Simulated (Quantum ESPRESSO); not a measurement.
Records of electronic-structure calculations.

```cif
data_bamg2p2
_symmetry_space_group_name_H-M 'P-3m1'
_symmetry_Int_Tables_number 164
_cell_length_a 4.3439
_cell_length_b 4.3439
_cell_length_c 7.5123
_cell_angle_alpha 90.000
_cell_angle_beta 90.000
_cell_angle_gamma 120.000
_cell_volume 122.76
loop_
_atom_site_label
_atom_site_type_symbol
_atom_site_symmetry_multiplicity
_atom_site_Wyckoff_symbol
_atom_site_fract_x
_atom_site_fract_y
_atom_site_fract_z
_atom_site_occupancy
Ba1 Ba 1 a 0.00000 0.00000 0.00000 1
Mg1 Mg 2 d 0.66667 0.33333 0.37613 1
P1 P 2 d 0.66667 0.33333 0.72597 1
_calc_subject 'BaMg2P2 (P-3m1): cell and dielectric tensors by ph.x'
_calc_method 'Quantum ESPRESSO plane-wave DFT, PBEsol, GBRV 1.5 PBEsol potentials; DFPT dielectric tensors, Born charges and zone-centre modes of the host (and 1 further level or step)'
_calc_program 'Quantum ESPRESSO 7.5'
_calc_settings_of_one_run 'pp set GBRV 1.5 PBEsol, k points 6x6x4 Gamma-centred, cutoff 544.228 eV, 24 bands, valence Ba: 10.0, P: 5.0, Mg: 10.0 e, potential kinds Ba: us, P: us, Mg: us, cell from relaxed with Quantum ESPRESSO at this level in an earlier run'
_calc_cost '2 runs, 29 min in all on 4 MPI ranks of Intel Xeon Platinum 8259CL at 2.50GHz (Skylake/Cascade Lake), shared host (the runs of this entry)'
_calc_electronic_dielectric_constant_mean '9.13'
_calc_static_dielectric_constant_mean '17.02'
_calc_lowest_optical_mode '106 cm⁻¹'
_calc_highest_optical_mode_without_the_long_range_field '302 cm⁻¹'
```

[Logs are printed without paths, hosts, clocks, repeated set-up lines and the standing remarks that a program may print on its own settings, such as how far it seeks lower states.]

[Hosts, paths, dates, database ids (printed as entryN), source tags and the programs' standing remarks are cut or masked in the printed files.]
